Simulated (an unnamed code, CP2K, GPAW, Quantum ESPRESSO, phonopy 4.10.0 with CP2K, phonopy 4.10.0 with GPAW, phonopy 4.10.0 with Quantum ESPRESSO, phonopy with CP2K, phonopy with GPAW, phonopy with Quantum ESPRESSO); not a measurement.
## AlN (Fm-3m): frozen phonons in the unit cell

Wanted: relaxed cell and Γ modes of AlN (Fm-3m), from more than one program.

Method: DFT LDA, scalar-relativistic, plane waves, PseudoDojo norm-conserving pseudopotentials (first level), in Quantum ESPRESSO 7.5.

This is a report of a sequence of runs, with most program output left out.

## 1. Set-up

It takes space group Fm-3m (No. 225, cubic). Conventional cell: a = 4.069 Å, b = 4.069 Å, c = 4.069 Å, α = 90.00°, β = 90.00°, γ = 90.00°. Nearest to Al lie 6 N at 2.03 Å. N has 6 Al at 2.03 Å nearest. Farther neighbours and most contacts between anions are not listed.

As a file:

```
Al N
1.0
    -2.03452    0.00000    2.03452
     0.00000    2.03452    2.03452
    -2.03452    2.03452    0.00000
Al N
1 1
Direct
  0.50000 0.50000 0.50000
  0.00000 0.00000 0.00000
```

## 2. A probe with smearing

A cheap run with smearing and empty bands tells whether the crystal has a gap, which sets the smearing width and the k meshes later on.

This step: DFT LDA, scalar-relativistic, plane waves, PAW; PAW set soft_1 (unnamed code).

Contents of input.yaml:

```yaml
crystal:
  lattice:
    - [-2.034518, 0.0, 2.034518]
    - [0.0, 2.034518, 2.034518]
    - [-2.034518, 2.034518, 0.0]
  atoms:
    - { symbol: Al, position: [0.5, 0.5, 0.5] }
    - { symbol: "N", position: [0.0, 0.0, 0.0] }
kpoints:
  mp_grid: { grid: [8, 8, 8] }
hamiltonian:
  xc: lda
  pseudopotentials: { kind: paw, paw: { folder: soft_1 }, xc_functional: pbe }
scf:
  occupations: { method: gaussian, width: 0.1 }
output:
  forces: true
  stress: true
  eigenvalues: true
```

Command:

```console
> dft run input.yaml --threads 2 --pin off --max-ram 5120MiB --backend cpu --events-out ev --progress --plain --runs-dir out
```

Wall time 0.86 s (2 threads of Arm Neoverse V1, shared host); peak memory 0.23 GiB; 1.1 s of CPU time.

Numbers from this step:

```
pressure          : -11.09 GPa
gap on the k-mesh : 4.289 eV
volume per atom   : 8.421 Å³
```

A gap of 4.3 eV opens on this mesh, so the crystal is taken as an insulator; the start stands at -11 GPa.

## 3. Relaxing the cell, Quantum ESPRESSO LDA

A level has its own equilibrium cell, which is sought here; levels that aren't relaxed below take the first one's cell. Plane waves with PseudoDojo NC potentials: the basis doesn't move with the atoms and converges with the cutoff.

This step: DFT LDA, scalar-relativistic, plane waves, PseudoDojo norm-conserving pseudopotentials (Quantum ESPRESSO 7.5).

Contents of relax.py:

```python
import os
import numpy as np
from ase.io import read, write
from ase.calculators.espresso import Espresso, EspressoProfile
from ase.constraints import FixSymmetry
from ase.optimize import BFGS
from ase.filters import FrechetCellFilter

def calculator(label):
    return Espresso(profile=EspressoProfile(command='mpirun -n 2 pw.x -nk 2', pseudo_dir=os.path.abspath('pseudo')), directory=label,
                    pseudopotentials={'Al': 'Al.upf', 'N': 'N.upf'}, kpts=(8, 8, 8),
                    input_data=dict(ecutwfc=88.0, ecutrho=352.0, occupations='smearing', smearing='gaussian', degauss=0.002, conv_thr=1e-10,
                                    mixing_beta=0.7, electron_maxstep=200, tprnfor=True, tstress=True))

atoms = read('POSCAR')
atoms.set_constraint(FixSymmetry(atoms, symprec=1e-3))
atoms.calc = calculator('relax')
opt = BFGS(FrechetCellFilter(atoms), trajectory='relax.traj')
if not opt.run(fmax=0.002, steps=80):
    raise RuntimeError('relaxation not converged')
print('cell', atoms.cell.cellpar().round(4), 'volume per atom', round(atoms.get_volume() / len(atoms), 4))
```

Contents of POSCAR:

```
Al N 
 1.0000000000000000
    -2.0345179999999998    0.0000000000000000    2.0345179999999998
     0.0000000000000000    2.0345179999999998    2.0345179999999998
    -2.0345179999999998    2.0345179999999998    0.0000000000000000
 Al  N  
   1   1
Direct
  0.5000000000000000  0.5000000000000000  0.5000000000000000
 -0.0000000000000000  0.0000000000000000 -0.0000000000000000
```

Command:

```console
> python relax.py
```

Hardware: 2 MPI ranks.

Relaxation path:

| step | energy less that of the first step (eV) | volume (Å³) |
| --- | --- | --- |
| 1 | 0.0000 | 16.84 |
| 2 | -0.0152 | 16.61 |
| 3 | -0.0316 | 16.01 |
| 4 | -0.0316 | 16.04 |

| conventional cell, symmetrised | before | after | change |
| --- | --- | --- | --- |
| a (Å) | 4.069 | 4.004 | -1.6 % |
| b (Å) | 4.069 | 4.004 | -1.6 % |
| c (Å) | 4.069 | 4.004 | -1.6 % |
| volume (Å³/atom) | 8.42 | 8.02 | -4.7 % |

The relaxed structure:

```xyz
2
Lattice="-2.0018 0.0000 2.0018 0.0000 2.0018 2.0018 -2.0018 2.0018 0.0000" Properties=species:S:1:pos:R:3 pbc="T T T"
Al   -2.0018    2.0018    2.0018
N     0.0000    0.0000    0.0000
```

Worked out from the results:

| Quantity | Value |
| --- | --- |
| volume per atom | 8.022 Å³ |

The cutoff is raised for this step, since the stress converges more slowly than the forces and a low one would shrink the cell.

## 4. Forces on displaced atoms, Quantum ESPRESSO LDA (own cell)

At the zone centre all cells move alike, so single atoms of the unit cell are moved, by 0.02 Å along the few directions that symmetry leaves unlike.

Contents of forces.py:

```python
import os
import numpy as np
from ase.io import read, write
from ase.calculators.espresso import Espresso, EspressoProfile
from glob import glob

def calculator(label):
    return Espresso(profile=EspressoProfile(command='mpirun -n 2 pw.x -nk 2', pseudo_dir=os.path.abspath('pseudo')), directory=label,
                    pseudopotentials={'Al': 'Al.upf', 'N': 'N.upf'}, kpts=(8, 8, 8),
                    input_data=dict(ecutwfc=72.0, ecutrho=288.0, occupations='smearing', smearing='gaussian', degauss=0.002, conv_thr=1e-10,
                                    mixing_beta=0.7, electron_maxstep=200, tprnfor=True, tstress=False))

forces = []
for name in sorted(glob('POSCAR-*')):
    atoms = read(name, format='vasp')
    atoms.calc = calculator(name.replace('POSCAR', 'disp'))
    forces.append(atoms.get_forces())
    print(name, 'energy', round(atoms.get_potential_energy(), 6), 'eV  largest force', round(float(abs(forces[-1]).max()), 5), 'eV/A', flush=True)
np.save('forces.npy', np.array(forces))
```

Contents of POSCAR:

```
Al N 
 1.0000000000000000
    -2.0018036000000001    0.0000000000000000    2.0018036000000001
     0.0000000000000000    2.0018036000000001    2.0018036000000001
    -2.0018036000000001    2.0018036000000001    0.0000000000000000
 Al  N  
   1   1
Direct
  0.5000000000000000  0.5000000000000000  0.5000000000000000
 -0.0000000000000000  0.0000000000000000 -0.0000000000000000
```

Contents of displace.py:

```python
import phonopy
from phonopy.interface.calculator import read_crystal_structure, write_supercells_with_displacements

cell, info = read_crystal_structure('POSCAR', interface_mode='vasp')
ph = phonopy.Phonopy(cell, supercell_matrix=[1, 1, 1], primitive_matrix='P')
ph.generate_displacements(distance=0.02)
write_supercells_with_displacements('vasp', ph.supercell, ph.supercells_with_displacements)
ph.save('phonopy_disp.yaml')
print(len(ph.supercells_with_displacements), 'displaced supercells of', len(ph.supercell), 'atoms')
```

Command:

```console
> python displace.py
> python forces.py
```

The largest force component is 0.11 eV/Å.

## 5. Force constants by phonopy, Quantum ESPRESSO LDA (own cell)

Forces over shifts give the constants, symmetry fills in the rest, and the drift of the forces is removed so that the acoustic modes vanish at Γ.

Contents of phonons.py:

```python
import numpy as np
import phonopy

ph = phonopy.load('phonopy_disp.yaml', produce_fc=False, is_nac=False)
f = np.load('forces.npy')
ph.forces = f - f.mean(axis=1, keepdims=True)
ph.produce_force_constants()
ph.symmetrize_force_constants()
ph.run_qpoints([[0, 0, 0]])
print('THz', np.round(ph.qpoints.frequencies[0], 3))
ph.set_irreps([0, 0, 0], degeneracy_tolerance=0.05)
ph.show_irreps()
```

Command:

```console
> python phonons.py
```

Numbers from this step:

```
highest optical zone-centre mode (no LO-TO term) : 484.2 cm⁻¹
lowest optical zone-centre mode                  : 484.2 cm⁻¹
```

No LO-TO term; unit eigenvectors of the mass-weighted matrix. Modes at Γ, with each element's share of the kinetic energy:

| mode | frequency (cm⁻¹) | symmetry | Al % | N % |
| --- | --- | --- | --- | --- |
| 1 | 0.0 | T1u | 66 | 34 |
| 2 | 0.0 | T1u | 66 | 34 |
| 3 | 0.0 | T1u | 66 | 34 |
| 4 | 484.2 | T1u | 34 | 66 |
| 5 | 484.2 | T1u | 34 | 66 |
| 6 | 484.2 | T1u | 34 | 66 |

Displacements in mode 5 (484.2 cm⁻¹), the largest set to 1:
```
Al1  0.00 -0.52 -0.14
N2   0.00  1.00  0.28
```

The lowest optical mode at Γ lies at 484 cm⁻¹.

## 6. The level's own cell, GPAW LDA

A level has its own equilibrium cell, which is sought here; levels that aren't relaxed below take the first one's cell. Plane waves don't move with the atoms and converge with the cutoff; the PAW setups add fixed atomic parts.

This step: DFT LDA, scalar-relativistic, plane waves, GPAW PAW setups (GPAW 26.7.0).

Contents of relax.py:

```python
import os
import numpy as np
from ase.io import read, write
from gpaw import GPAW, PW, FermiDirac
from ase.constraints import FixSymmetry
from ase.optimize import BFGS
from ase.filters import FrechetCellFilter

def calculator(label):
    return GPAW(mode=PW(850), xc='LDA', kpts={'size': (8, 8, 8), 'gamma': True}, occupations=FermiDirac(0.01),
                convergence={'forces': 1e-4, 'density': 1e-7}, maxiter=200, txt=label + '.txt')

atoms = read('POSCAR')
atoms.set_constraint(FixSymmetry(atoms, symprec=1e-3))
atoms.calc = calculator('relax')
opt = BFGS(FrechetCellFilter(atoms), trajectory='relax.traj')
if not opt.run(fmax=0.002, steps=80):
    raise RuntimeError('relaxation not converged')
print('cell', atoms.cell.cellpar().round(4), 'volume per atom', round(atoms.get_volume() / len(atoms), 4))
```

POSCAR is that of step 4.

Command:

```console
> mpirun -n 2 gpaw python relax.py
```

The steps of the relaxation:

| step | energy less that of the first step (eV) | volume (Å³) |
| --- | --- | --- |
| 1 | 0.0000 | 16.04 |
| 2 | -0.0010 | 16.10 |
| 3 | -0.0023 | 16.22 |

| conventional cell, symmetrised | before | after | change |
| --- | --- | --- | --- |
| a (Å) | 4.004 | 4.019 | +0.4 % |
| b (Å) | 4.004 | 4.019 | +0.4 % |
| c (Å) | 4.004 | 4.019 | +0.4 % |
| volume (Å³/atom) | 8.02 | 8.11 | +1.1 % |

The relaxed structure:

```xyz
2
Lattice="-2.0093 0.0000 2.0093 0.0000 2.0093 2.0093 -2.0093 2.0093 0.0000" Properties=species:S:1:pos:R:3 pbc="T T T"
Al   -2.0093    2.0093    2.0093
N     0.0000    0.0000    0.0000
```

Worked out from the results:

- volume per atom: 8.112 Å³

Its volume is 1.1 % above that of the first level. The cutoff is raised for this step, since the stress converges more slowly than the forces and a low one would shrink the cell.

## 7. Displaced cells, GPAW LDA (own cell)

Contents of forces.py:

```python
import os
import numpy as np
from ase.io import read, write
from gpaw import GPAW, PW, FermiDirac
from glob import glob
from ase.parallel import parprint, world

def calculator(label):
    return GPAW(mode=PW(650), xc='LDA', kpts={'size': (8, 8, 8), 'gamma': True}, occupations=FermiDirac(0.01),
                convergence={'forces': 1e-4, 'density': 1e-7}, maxiter=200, txt=label + '.txt')

forces = []
for name in sorted(glob('POSCAR-*')):
    atoms = read(name, format='vasp')
    atoms.calc = calculator(name.replace('POSCAR', 'disp'))
    forces.append(atoms.get_forces())
    parprint(name, 'energy', round(atoms.get_potential_energy(), 6), 'eV  largest force', round(float(abs(forces[-1]).max()), 5), 'eV/A', flush=True)
if world.rank == 0:
    np.save('forces.npy', np.array(forces))
```

Contents of POSCAR:

```
Al N 
 1.0000000000000000
    -2.0093224999999992    0.0000000000000000    2.0093224999999997
     0.0000000000000000    2.0093225000000006    2.0093224999999997
    -2.0093224999999992    2.0093225000000006    0.0000000000000000
 Al  N  
   1   1
Direct
  0.5000000000000000  0.5000000000000000  0.5000000000000000
  0.0000000000000000  0.0000000000000000 -0.0000000000000000
```

displace.py is that of step 4.

Command:

```console
> python displace.py
> mpirun -n 2 gpaw python forces.py
```

Worked out from the results:

* net force left over, by displaced cell: 0, 1.00e-5 eV/Å

The largest force component is 0.11 eV/Å. The forces are taken at 650 eV, well under the cutoff of the relaxation, so they carry a larger basis error.

## 8. From forces to phonons, GPAW LDA (own cell)

phonons.py is that of step 5.

Command:

```console
> python phonons.py
```

Numbers from this step:

```
highest optical zone-centre mode (no LO-TO term) : 479.2 cm⁻¹
lowest optical zone-centre mode                  : 479.2 cm⁻¹
```

No LO-TO term; unit eigenvectors of the mass-weighted matrix. Modes at Γ, with each element's share of the kinetic energy:

| mode | frequency (cm⁻¹) | symmetry | Al % | N % |
| --- | --- | --- | --- | --- |
| 1 | 0.0 | T1u | 66 | 34 |
| 2 | 0.0 | T1u | 66 | 34 |
| 3 | 0.0 | T1u | 66 | 34 |
| 4 | 479.2 | T1u | 34 | 66 |
| 5 | 479.2 | T1u | 34 | 66 |
| 6 | 479.2 | T1u | 34 | 66 |

The highest optical mode goes from 484 cm⁻¹ in the first level to 479 cm⁻¹, in a cell 1.1 % larger, which alone would push it that way.

## 9. Side by side: Quantum ESPRESSO LDA PseudoDojo 72 (own cell) and GPAW LDA 650 (own cell)

Both runs label their modes, so like is set beside like.

Numbers from this step:

```
root-mean-square difference : 5 cm⁻¹
largest difference          : 5 cm⁻¹
```

Optical modes, paired by symmetry label. Frequencies side by side, by row:

| q (reciprocal lattice) | mode | Quantum ESPRESSO LDA PseudoDojo 72 (own cell) (cm⁻¹) | GPAW LDA 650 (own cell) (cm⁻¹) |
| --- | --- | --- | --- |
| 0 0 0 | 4 | 484.2 | 479.2 |
| 0 0 0 | 5 | 484.2 | 479.2 |
| 0 0 0 | 6 | 484.2 | 479.2 |

The largest difference on the solved modes is 5.0 cm⁻¹, 1.0 % of the first level's highest frequency, on a mode that goes from 484 to 479 cm⁻¹.

## 10. Forces on displaced atoms, CP2K LDA DZVP-MOLOPT-SR-GTH

Gaussian orbitals (DZVP-MOLOPT-SR-GTH) carry the states and a plane-wave grid the density; both limit the forces.

This step: DFT LDA, Gaussian and plane waves, DZVP-MOLOPT-SR-GTH basis, GTH pseudopotentials (CP2K 2026.2).

Contents of forces.py:

```python
import os
import numpy as np
from ase.io import read, write
from ase.units import Rydberg
from ase.calculators.cp2k import CP2K
from glob import glob

INP = '''&FORCE_EVAL
 &DFT
  &XC
   &XC_FUNCTIONAL PADE
   &END
  &END
  &MGRID
   REL_CUTOFF 60
  &END
  &QS
   EPS_DEFAULT 1E-12
  &END
  &KPOINTS
   SCHEME MONKHORST-PACK 8 8 8
   GAMMA_CENTERED T
  &END
  &SCF
   EPS_SCF 2E-8
   SCF_GUESS ATOMIC
   ADDED_MOS 8
   &DIAGONALIZATION
   &END
   &MIXING
    METHOD BROYDEN_MIXING
    ALPHA 0.2
    NBUFFER 10
   &END
   &SMEAR
    METHOD FERMI_DIRAC
    ELECTRONIC_TEMPERATURE 300
   &END
  &END
 &END
&END'''

def calculator(label):
    return CP2K(command='mpirun -n 2 cp2k.psmp -s', label=label, xc=None, basis_set='DZVP-MOLOPT-SR-GTH', basis_set_file='BASIS_MOLOPT',
                potential_file='GTH_POTENTIALS', pseudo_potential='GTH-PADE', cutoff=1200 * Rydberg, max_scf=200,
                stress_tensor=False, print_level='MEDIUM', inp=INP)

forces = []
for name in sorted(glob('POSCAR-*')):
    atoms = read(name, format='vasp')
    atoms.calc = calculator(name.replace('POSCAR', 'disp'))
    forces.append(atoms.get_forces())
    print(name, 'energy', round(atoms.get_potential_energy(), 6), 'eV  largest force', round(float(abs(forces[-1]).max()), 5), 'eV/A', flush=True)
    atoms.calc.close()
np.save('forces.npy', np.array(forces))
```

Contents of POSCAR:

```
Al N 
 1.0000000000000000
    -2.0018036000000001    0.0000000000000000    2.0018036000000001
     0.0000000000000000    2.0018036000000001    2.0018036000000001
    -2.0018036000000001    2.0018036000000001    0.0000000000000000
 Al  N  
   1   1
Direct
  0.5000000000000000  0.5000000000000000  0.5000000000000000
 -0.0000000000000000  0.0000000000000000 -0.0000000000000000
```

displace.py is that of step 7.

Command:

```console
> python displace.py
> python forces.py
```

Numbers from this step:

```yaml
net_force_left_over_by_displaced_cell: 0, 1.40e-4 eV/Å
```

The largest force component is 0.11 eV/Å.

## 11. From forces to phonons, CP2K LDA DZVP-MOLOPT-SR-GTH

phonons.py is that of step 8.

Command:

```console
> python phonons.py
```

Numbers from this step:

```yaml
highest_optical_zone_centre_mode_no_lo_to_term: 476.4 cm⁻¹
lowest_optical_zone_centre_mode: 476.4 cm⁻¹
```

No LO-TO term; unit eigenvectors of the mass-weighted matrix. The modes at Γ (shares of kinetic energy by element, %):

| mode | frequency (cm⁻¹) | symmetry | Al % | N % |
| --- | --- | --- | --- | --- |
| 1 | 0.0 | T1u | 66 | 34 |
| 2 | 0.0 | T1u | 66 | 34 |
| 3 | 0.0 | T1u | 66 | 34 |
| 4 | 476.4 | T1u | 34 | 66 |
| 5 | 476.4 | T1u | 34 | 66 |
| 6 | 476.4 | T1u | 34 | 66 |

The highest optical mode goes from 484 cm⁻¹ in the first level to 476 cm⁻¹ in the same cell.

## 12. The two compared: Quantum ESPRESSO LDA PseudoDojo 72 (own cell) and CP2K LDA DZVP-MOLOPT-SR-GTH 1200

Numbers from this step:

| Property | Result |
| --- | --- |
| root-mean-square difference | 7.87 cm⁻¹ |
| largest difference | 7.87 cm⁻¹ |

Optical modes, paired by symmetry label. Frequencies side by side, by row:

| q (reciprocal lattice) | mode | Quantum ESPRESSO LDA PseudoDojo 72 (own cell) (cm⁻¹) | CP2K LDA DZVP-MOLOPT-SR-GTH 1200 (cm⁻¹) |
| --- | --- | --- | --- |
| 0 0 0 | 4 | 484.2 | 476.4 |
| 0 0 0 | 5 | 484.2 | 476.4 |
| 0 0 0 | 6 | 484.2 | 476.4 |

The largest difference on the solved modes is 7.9 cm⁻¹, 1.6 % of the first level's highest frequency, on a mode that goes from 484 to 476 cm⁻¹.

## 13. The ladder

Results are set side by side.

Optical modes at the zone centre, no LO-TO term. Levels:

| level | volume (Å³/atom) | highest (cm⁻¹) | median (cm⁻¹) | lowest optical (cm⁻¹) | imaginary modes |
| --- | --- | --- | --- | --- | --- |
| Quantum ESPRESSO LDA PseudoDojo 72 (own cell) | 8.022 | 484.2 | 484.2 | 484.2 | 0 |
| GPAW LDA 650 (own cell) | 8.112 | 479.2 | 479.2 | 479.2 | 0 |
| CP2K LDA DZVP-MOLOPT-SR-GTH 1200 | 8.022 | 476.4 | 476.4 | 476.4 | 0 |

The highest mode spans 476.4 to 484.2 cm⁻¹ over the rows.

## 14. Outcome

| Property | Result |
| --- | --- |
| space group after relaxation | Fm-3m |
| highest and lowest optical mode, Quantum ESPRESSO LDA PseudoDojo 72 (own cell) | 484 and 484 cm⁻¹ |
| highest and lowest optical mode, GPAW LDA 650 (own cell) | 479 and 479 cm⁻¹ |
| highest and lowest optical mode, CP2K LDA DZVP-MOLOPT-SR-GTH 1200 | 476 and 476 cm⁻¹ |
| highest optical zone-centre mode (no LO-TO term) (first level) | 484.2 cm⁻¹ |

What this shows: With Quantum ESPRESSO LDA the optical modes of AlN at the zone centre lie at 484 cm⁻¹, so it is stable at Γ. Without the LO-TO term the highest polar mode is the transverse one. In the first level's cell, CP2K LDA DZVP-MOLOPT-SR-GTH 1200 misses Quantum ESPRESSO LDA PseudoDojo 72 by 1.6 % of its highest frequency (root mean square). Each in its own relaxed cell, GPAW LDA 650 misses Quantum ESPRESSO LDA PseudoDojo 72 by 1.0 % of its highest frequency (root mean square). GPAW LDA 650 (own cell) and CP2K LDA DZVP-MOLOPT-SR-GTH 1200 stand 0.59 % apart by the same measure, nearer to each other than either is to the first. No row of the table has an imaginary mode at the zone centre; other wavevectors were not solved. No LO-TO term was added to the displaced-cell results, so polar modes near Γ lack their splitting. These are harmonic frequencies at zero temperature: anharmonic shifts and linewidths and thermal expansion are left out. The unnamed code's run uses PAW files made for PBE under another functional. The structure comes from a database and need not be the phase that is stable at ambient conditions.

[Host names and launcher messages were left out of these logs when they were recorded.]

[Logs are printed without paths, hosts, clocks, repeated set-up lines and the standing remarks that a program may print on its own settings, such as how far it seeks lower states.]

[Hosts, paths, dates, database ids (printed as entryN), source tags and the programs' standing remarks are cut or masked in the printed files.]
